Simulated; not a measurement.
# Sr2GaSbO6 (I4/m): G0W0 under other settings

Aim: change settings of a G0W0 run on Sr2GaSbO6 (I4/m) and see what moves.

Program: an electronic-structure code. Level of theory: G0W0 on LDA, plane waves, PAW; PAW set soft_1. Results are calculated unless marked as measured.

## Step 1: The starting structure

Symmetry: I4/m, No. 87, tetragonal system. The conventional cell has a = 5.595 Å, b = 5.595 Å, c = 8.106 Å, α = 90.00°, β = 90.00°, γ = 90.00°. Nearest to Sr lie 12 O at 2.61 to 3.07 Å. Nearest to Ga lie 6 O at 2.00 to 2.04 Å. Nearest to Sb lie 6 O at 2.01 Å. Nearest to O lie 1 Ga at 2.00 Å and 1 Sb at 2.01 Å and 4 Sr at 2.61 to 3.07 Å. O has 1 Sb at 2.01 Å and 1 Ga at 2.04 Å and 4 Sr at 2.80 Å nearest. Farther neighbours and most contacts between anions are not listed.

The cell and positions are those that the Materials Project relaxed with its own functionals (PBE, PBE+U or r2SCAN), kept fixed. Spin-orbit coupling is left out unless a step names it.

## Step 2: The base run: 4×4×4 mesh, 95 empty bands, screening to 48 eV, PAW set soft_1 files

G0W0 replaces the xc potential by the self-energy, built once from these orbitals. Only a window of levels is corrected, while the sums run over the empty bands that the input names. This step takes PAW set soft_1 files.

The input, input.yaml:

```yaml
crystal:
  lattice:
    - [-2.797294, 2.797294, 4.052986]
    - [2.797294, -2.797294, 4.052986]
    - [2.797294, 2.797294, -4.052986]
  atoms:
    - { symbol: Sr, position: [0.75, 0.25, 0.5] }
    - { symbol: Sr, position: [0.25, 0.75, 0.5] }
    - { symbol: Ga, position: [0.0, 0.0, 0.0] }
    - { symbol: Sb, position: [0.5, 0.5, 0.0] }
    - { symbol: O, position: [0.791948, 0.708613, 0.500561] }
    - { symbol: O, position: [0.291387, 0.791948, 0.083335] }
    - { symbol: O, position: [0.708613, 0.208052, 0.916665] }
    - { symbol: O, position: [0.208052, 0.291387, 0.499439] }
    - { symbol: O, position: [0.747908, 0.747908, 0.0] }
    - { symbol: O, position: [0.252092, 0.252092, 0.0] }
kpoints:
  mp_grid: { grid: [4, 4, 4] }
hamiltonian:
  xc: lda
  pseudopotentials: { kind: paw, paw: { folder: soft_1 }, xc_functional: pbe }
scf:
  occupations: { method: fixed }
gw:
  n_empty_bands: 95
  ecut_chi: 48
  qp_bands: [v3, c3]
  qp_kpoints: band_edges
  screening: { model: contour_deformation }
```

On the command line:

```console
dft run input.yaml --threads 2 --pin off --max-ram 92160MiB --backend cuda --events-out ev --progress --plain --runs-dir out --devices 1 --max-vram 13GiB
```

Numbers of over 12 decimals in the logs are rounded to 6 here.

Log:

```text
GPUs: using 1 of 1 available (devices: 1).
Engine: dft, x86_64-unknown-linux-gnu
Pseudopotentials: kind: paw
Pseudopotential: Sr, paw, valence charge 10, recommended cutoff 420 eV (normal), soft_1/Sr.paw
Pseudopotential: Ga, paw, valence charge 13, recommended cutoff 420 eV (normal), soft_1/Ga.paw
Pseudopotential: Sb, paw, valence charge 15, recommended cutoff 420 eV (normal), soft_1/Sb.paw
Pseudopotential: O, paw, valence charge 6, recommended cutoff 420 eV (normal), soft_1/O.paw
Functional definition: SPW92
  exchange = slater_x
  correlation = pw_c
device memory: the entry about to start is reckoned to put 1.9 GiB on a device that reports 55.3 GiB free (of which the cap on the GPU budget leaves the run 13.0 GiB)
GPU FFT provider: cuFFT
GPU libraries: cuBLAS 13.8.2, cuFFT 12.4.0, cuSOLVER 12.3.4
Crystal: 10 atoms, lattice volume = 126.856 Å³
Basis set: ecut = 420 eV, 2469 PW (Γ)
Bands: 52, of which v1, the nominal top of the filled ones, is band 42 counted from 1 (41 counted from 0)
Symmetry: 8 space group operations
Space group: I4/m (ITA 87), of the structure as read, at distance tolerance 5.0e-5 Å
k-points: 14 of 64
Non-local potential: Sr, projectors of the file, l = 0: 3, l = 1: 2, l = 2: 2
Non-local potential: Ga, projectors of the file, l = 0: 2, l = 1: 2, l = 2: 3, l = 3: 1
Non-local potential: Sb, projectors of the file, l = 0: 2, l = 1: 2, l = 2: 2, l = 3: 1
Non-local potential: O, projectors of the file, l = 0: 2, l = 1: 2, l = 2: 1
PAW form: soft (Blöchl's): semilocal exchange-correlation on the pseudo side does not see the compensation charge
PAW frozen core: Sr, regenerated for the run's functional, and the local potential with it (the file was generated under x = pbe(κ = 0.804, μ = 0.219515), c = pbe(β = 0.066725))
PAW frozen core: Ga, regenerated for the run's functional, and the local potential with it (the file was generated under x = pbe(κ = 0.804, μ = 0.219515), c = pbe(β = 0.066725))
PAW frozen core: Sb, regenerated for the run's functional, and the local potential with it (the file was generated under x = pbe(κ = 0.804, μ = 0.219515), c = pbe(β = 0.066725))
PAW frozen core: O, regenerated for the run's functional, and the local potential with it (the file was generated under x = pbe(κ = 0.804, μ = 0.219515), c = pbe(β = 0.066725))
PAW one-centre angular grid: Sr, 110 points (default); XC on 64 Gauss nodes
PAW one-centre angular grid: Ga, 590 points (default); XC on 64 Gauss nodes
PAW one-centre angular grid: Sb, 590 points (default); XC on 64 Gauss nodes
PAW one-centre angular grid: O, 110 points (default); XC on 64 Gauss nodes
Initial density: superposition of atomic densities (chi_scale 0.1, normalization cell, long waves kept (reshape's long-wave potential 0.00 eV rms))
[...]
NSCF: frozen V_eff on 1 k-points
device memory: the entry about to start is reckoned to put 0.8 GiB on a device that reports 54.8 GiB free (of which the cap on the GPU budget leaves the run 13.0 GiB)
NSCF: frozen V_eff on 1 k-points
SCF converged after 10 iterations
Free energy (F): -20271.193743 eV
Harris-Foulkes:  -20271.193743 eV  (|F-HF|=5.40e-9)
Internal energy: -20271.193743 eV  (E = F + TS)
E sigma→0 (E₀):  -20271.193743 eV
Fermi energy:    8.937302 eV
--- Per-component energies (eV) ---
  E_band       = -248.907993
  E_kinetic    = 1751.317557
  E_local      = -5872.564894  (includes V_loc(G=0)·N_el)
  E_nonlocal   = 1113.882941
  E_hartree    = 2456.471799
  E_xc         = -930.620166
  E_vxc        = -1002.321950  (∫ρ·V_xc dr)
  E_paw        = -12422.530255  (= ΣΔE_a)
  E_vpaw       = -1152.166319  (= ΣTr[D̂ρ^β])
  E_aug_tail   = 0.004541  (compensation charges beyond the density's cutoff)
  E_ewald      = -6370.612356
  E_core_change = 3.457091  (= ΣΔE_core)
  E_smearing   = -0.000000  (= −TS)
  E_closure    = -0.000000  (closes the sum)
  Σ components = -20271.193743   (vs F -20271.193743, Δ=0.00e0)
--- Band table (eV; the first three rows and the last of 14) ---
  k-point 0: bands = [... 38 lower, 8.3308, 8.3308, 8.9371, 8.9371, 10.1452, 14.3518, 14.5938, 14.7209, ... 6 higher]
  k-point 1: bands = [... 38 lower, 8.1638, 8.3143, 8.3563, 8.9373, 11.5306, 15.1705, 15.4177, 15.4473, ... 6 higher]
  k-point 2: bands = [... 38 lower, 7.8308, 7.8612, 8.0999, 8.9222, 13.2637, 16.0749, 16.0828, 16.2961, ... 6 higher]
  k-point 13: bands = [... 38 lower, 7.8917, 8.1095, 8.1095, 8.9026, 13.4382, 15.7790, 15.8672, 16.0600, ... 6 higher]
--- G₀W₀: contour deformation, 6 samples at zero and on the imaginary axis and 3 off it, 64 q-points, 95 empty bands' worth ---
  eigenvalues of the whole cell's RPA ε∞ on this k-mesh (on a slab, of 1 + 4πα/V) = 4.7305, 4.7479, 4.7479; static W/v taken at q = 0 is 0.210878
  gw.qp_kpoints: band_edges: 14 of 14 stored k-points solved, in 1 pass; an edge of the gap read off the rows below is read off those points alone
    ik  band        ε_KS         Σx   Σc(E_QP)       V_xc       Z   E_QP_lin       E_QP  E_QP is
     0    40      8.3308   -25.8235     4.9503   -20.6973  0.7499     8.1542     8.1549  root
     0    41      8.9371   -26.2560     5.1648   -20.8508  0.7535     8.6956     8.6967  root
     0    42      8.9371   -26.2560     5.1648   -20.8508  0.7535     8.6956     8.6967  root
     0    43     10.1452   -16.8430    -1.8211   -20.0201  0.8046    11.5169    11.5012  root
     0    44     14.3518    -6.3148    -4.0550   -11.9013  0.8339    15.9179    15.8833  root
     0    45     14.5938    -9.2119    -4.0552   -14.8923  0.8247    16.2586    16.2189  root
     1    40      8.3143   -25.4194     5.1220   -19.9843  0.7479     7.9990     8.0014  root
     1    41      8.3563   -25.7386     5.1021   -20.3744  0.7456     8.0925     8.0942  root
[...]
13    42      8.9026   -26.3537     5.0797   -21.0659  0.7509     8.6936     8.6945  root
    13    43     13.4382   -16.7043    -3.4669   -22.1778  0.7816    15.5050    15.4448  root
    13    44     15.7790    -8.4941    -4.0137   -14.2535  0.8143    17.5776    17.5246  root
    13    45     15.8672    -8.8554    -4.0971   -14.6548  0.8164    17.6183    17.5695  root
```

It took 19 s on 1 × NVIDIA H100 80GB HBM3 (shared by 6 runs) with 2 threads of AMD EPYC 7R13 (Zen 3), shared host; peak memory 1.2 GiB.

This step gave:

```yaml
bands_summed: 137
rpa_eps_infinity_on_this_mesh_eigenvalues: 4.730, 4.748, 4.748
plane_waves_in_the_screening_matrix: 105
q_points_in_the_mesh: 64
g0w0_gap_on_the_mesh: 2.804 eV
k_of_the_valence_top: 0, 0, 0
k_of_the_conduction_bottom: 0, 0, 0
starting_gap_on_the_mesh: 1.208 eV
z_at_the_valence_top: 0.7535
z_at_the_conduction_bottom: 0.8046
least_direct_g0w0_gap_on_the_computed_points: 2.804 eV
```

The gap on the mesh goes from 1.21 eV to 2.80 eV, a correction of +1.60 eV. Between the two edge states, bare exchange in place of the xc potential would open the gap by 8.58 eV, and correlation takes back 6.99 eV.

## Step 3: Variant: no symmetry

input.yaml: that of step 2 with these lines changed.

```diff
@@ -16,2 +16,3 @@
     - { symbol: O, position: [0.252092, 0.252092, 0.0] }
+  symmetry: { detect: false }
 kpoints:
@@ -24,4 +25,4 @@
 gw:
-  n_empty_bands: 95
-  ecut_chi: 48
+  n_empty_bands: 133
+  ecut_chi: 60
   qp_bands: [v3, c3]
```

Log:

```text
GPUs: using 1 of 1 available (devices: 1).
[...]
GPU FFT provider: cuFFT
GPU libraries: cuBLAS 13.8.2, cuFFT 12.4.0, cuSOLVER 12.3.4
Crystal: 10 atoms, lattice volume = 126.856 Å³
Basis set: ecut = 420 eV, 2469 PW (Γ)
Bands: 52, of which v1, the nominal top of the filled ones, is band 42 counted from 1 (41 counted from 0)
Symmetry: 1 space group operations
k-points: 36 of 64 (time reversal used)
[...]
GPU buffer pool allocated for 64000 grid points (all kernels)
[...]
SCF iter   1: F=—  HF=-20273.840193 eV  |F-HF|=—  |Δ(HF+E_count)|=         —  Δρ=7.37e-2  dr2=6.78e0  ethr=3.10e-3  ⟨swp⟩=6.9  Hψ=7835  notcnv=0  defer=247
[...]
SCF iter  10: F=-20271.193743 eV  HF=-20271.193743 eV  |F-HF|=5.28e-9  |Δ(HF+E_count)|=   7.02e-8  Δρ=3.16e-6  dr2=1.42e-8  ethr=1.19e-10  ⟨swp⟩=15.8  Hψ=9411  notcnv=0
SCF 1 converged in 10 iterations: F = -20271.193743 eV  dr2 = 1.42e-8
[...]
NSCF: frozen V_eff on 36 k-points
[...]
G₀W₀ screening: q 1/36
[... further progress lines ...]
[...]
SCF converged after 10 iterations
Free energy (F): -20271.193743 eV
[...]
Internal energy: -20271.193743 eV  (E = F + TS)
E sigma→0 (E₀):  -20271.193743 eV
Fermi energy:    8.937304 eV
[...]
--- Band table (eV; the first three rows and the last of 36) ---
  k-point 0: bands = [... 38 lower, 8.3308, 8.3308, 8.9371, 8.9371, 10.1452, 14.3518, 14.5938, 14.7209, ... 6 higher]
  k-point 1: bands = [... 38 lower, 8.1638, 8.3143, 8.3563, 8.9373, 11.5306, 15.1705, 15.4177, 15.4473, ... 6 higher]
  k-point 2: bands = [... 38 lower, 7.8308, 7.8612, 8.0999, 8.9222, 13.2637, 16.0749, 16.0828, 16.2961, ... 6 higher]
  k-point 35: bands = [... 38 lower, 7.8917, 8.1095, 8.1095, 8.9026, 13.4382, 15.7790, 15.8672, 16.0600, ... 6 higher]
[...]
bands read: the sum over 175 bands ends inside a degenerate multiplet in 1 slot, whose members it reads at an even weight; the widest, k=0: bands 175 to 176 (counted from 1) at 1/2 each
[...]
0    40      8.3308   -25.8235     4.9295   -20.6973  0.7471     8.1333     8.1341  root
     0    41      8.9371   -26.2560     5.1418   -20.8508  0.7506     8.6723     8.6737  root
     0    42      8.9371   -26.2560     5.1418   -20.8508  0.7506     8.6723     8.6737  root
     0    43     10.1452   -16.8430    -1.9059   -20.0201  0.8017    11.4312    11.4164  root
     0    44     14.3518    -6.3148    -4.1856   -11.9013  0.8327    15.7808    15.7527  root
     0    45     14.5938    -9.2119    -4.1841   -14.8923  0.8230    16.1227    16.0900  root
     1    40      8.3143   -25.4194     5.0948   -19.9843  0.7456     7.9714     7.9741  root
     1    41      8.3563   -25.7386     5.0777   -20.3744  0.7431     8.0678     8.0698  root
[...]
35    42      8.9026   -26.3537     5.0604   -21.0659  0.7479     8.6741     8.6752  root
    35    43     13.4382   -16.7043    -3.5750   -22.1778  0.7786    15.3892    15.3367  root
    35    44     15.7790    -8.4941    -4.1376   -14.2535  0.8122    17.4449    17.4006  root
    35    45     15.8672    -8.8554    -4.2221   -14.6548  0.8144    17.4850    17.4444  root
```

It took 58 s on 1 × NVIDIA H100 80GB HBM3 (shared by 6 runs) with 2 threads; peak memory 1.5 GiB; 89 s of CPU time.

The G0W0 gap on the mesh is 2.741 eV.

Against the base:

```csv
setting,base,variant
empty bands,95,133
screening cutoff (eV),48,60
symmetry detection,-,false
```

```csv
quantity,variant,base
starting gap on the mesh,1.208,1.208
G0W0 gap on the mesh,2.741,2.804
least direct G0W0 gap on the computed points,2.743,2.804
Z at the valence top,0.748,0.753
Z at the conduction bottom,0.802,0.805
```

## Step 4: Outcome

```
base        : 2.80 eV, 19 s
no symmetry : 2.74 eV, 58 s
```

What this shows: No symmetry: the gap moves by −0.06 eV and the time by a factor of 3.1. The variant differs from the base in empty bands, screening cutoff and symmetry detection together, so the change can't be laid to one of them. Symmetry itself changes the cost, not the physics. All runs here use a coarse mesh and modest cutoffs; they test settings and are not final values. The many-body steps are scalar-relativistic: spin-orbit coupling is not in them.

[Paths, hosts, dates, memory and timing lines, banners, echoed tables and standing remarks are left out of the program output.]

[Logs are printed without paths, hosts, clocks, repeated set-up lines and the standing remarks that a program may print on its own settings, such as how far it seeks lower states.]

[Runs of the session that timed out or met a known fault of the program may be left out.]

[Cells called generated may have been cut or substituted from an entry of the Crystallography Open Database or the Materials Project.]

[Hosts, paths, dates, database ids (printed as entryN), source tags and the programs' standing remarks are cut or masked in the printed files.]
